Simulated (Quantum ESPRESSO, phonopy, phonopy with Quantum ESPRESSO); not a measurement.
### RbCl (Fm-3m): a volume series of phonon spectra

It takes space group Fm-3m (No. 225, cubic). The conventional cell has a = 6.365 Å, b = 6.365 Å, c = 6.365 Å, α = 90.00°, β = 90.00°, γ = 90.00°. Nearest to Rb lie 6 Cl at 3.18 Å. Nearest to Cl lie 6 Rb at 3.18 Å. Farther neighbours and most contacts between anions are not listed.

```yaml
method: DFT LDA, scalar-relativistic, plane waves, GBRV ultrasoft pseudopotentials
program: Quantum ESPRESSO 7.5, phonopy with Quantum ESPRESSO 4.10.0 / 7.5 and phonopy 4.10.0
settings_of_one_run: cutoff 30 Ry, 6×6×6 k-mesh, fixed occupations, 2×2×2 supercell, supercell k mesh 3×3×3, displacement 0.02 Å
notes: The database entry behind the starting cell differs from later determinations by our own check (about 0.5 % short). The printed pressures lie 0.16 GPa below −dE/dV of the same runs on average, in a series that spans 1.9 GPa: energy and stress disagree, as they do when the basis is incomplete, so the pressures are not converged. The supercell is 7.6 Å across at its narrowest and was not tested against a larger one: only its own wavevectors are exact, and acoustic branches between them, with the entropy at low temperature, can be off.
volume_expansion_coefficient_at_300_k: 108.4 1e-6/K
isothermal_bulk_modulus_at_300_k: 18.01 GPa
c_p_at_300_k: 25.75 J/mol-atom/K
grueneisen_parameter_at_300_k: 1.606
mean_mode_grueneisen_parameter_at_300_k: 1.47
```

Near room temperature RbCl expands by 108 × 10⁻⁶/K in volume by LDA, with C_P = 25.8 J/(mol K) per mole of atoms and B_T = 18.0 GPa. C_P at room temperature is 103 % of the classical 3R an atom.

Measured cost of this study's runs, whether or not they are used above (LDA, RbCl, cutoff 30 Ry), on shared hosts:

| program | run | atoms | k-mesh | supercell | hardware | runs | wall time |
| --- | --- | --- | --- | --- | --- | --- | --- |
| Quantum ESPRESSO's pw.x | SCF | 2 | 6×6×6 | – | 4 MPI ranks of Arm Neoverse V1 | 7 | 2.2 to 2.8 s each |
| Quantum ESPRESSO's pw.x | cell relaxation | 2 | 6×6×6 | – | 4 MPI ranks of Arm Neoverse V1 | 1 | 13 s |
| Quantum ESPRESSO's ph.x | phonons by linear response | 2 | 6×6×6 | – | 4 MPI ranks of Arm Neoverse V1 | 6 | 33 to 37 s each |
| Quantum ESPRESSO's pw.x | SCF | 16 in the unit cell | 3×3×3 | 2×2×2 | 2 MPI ranks of Arm Neoverse V1 | 7 | 1.9 to 2.1 min each |

Each time is that of one step. Some steps read the files of earlier runs, which need not all be listed here.

[Logs are printed without paths, hosts, clocks, repeated set-up lines and the standing remarks that a program may print on its own settings, such as how far it seeks lower states.]

[Hosts, paths, dates, database ids (printed as entryN), source tags and the programs' standing remarks are cut or masked in the printed files.]

[A step with changed settings may run another functional than the one named; its input shows which.]
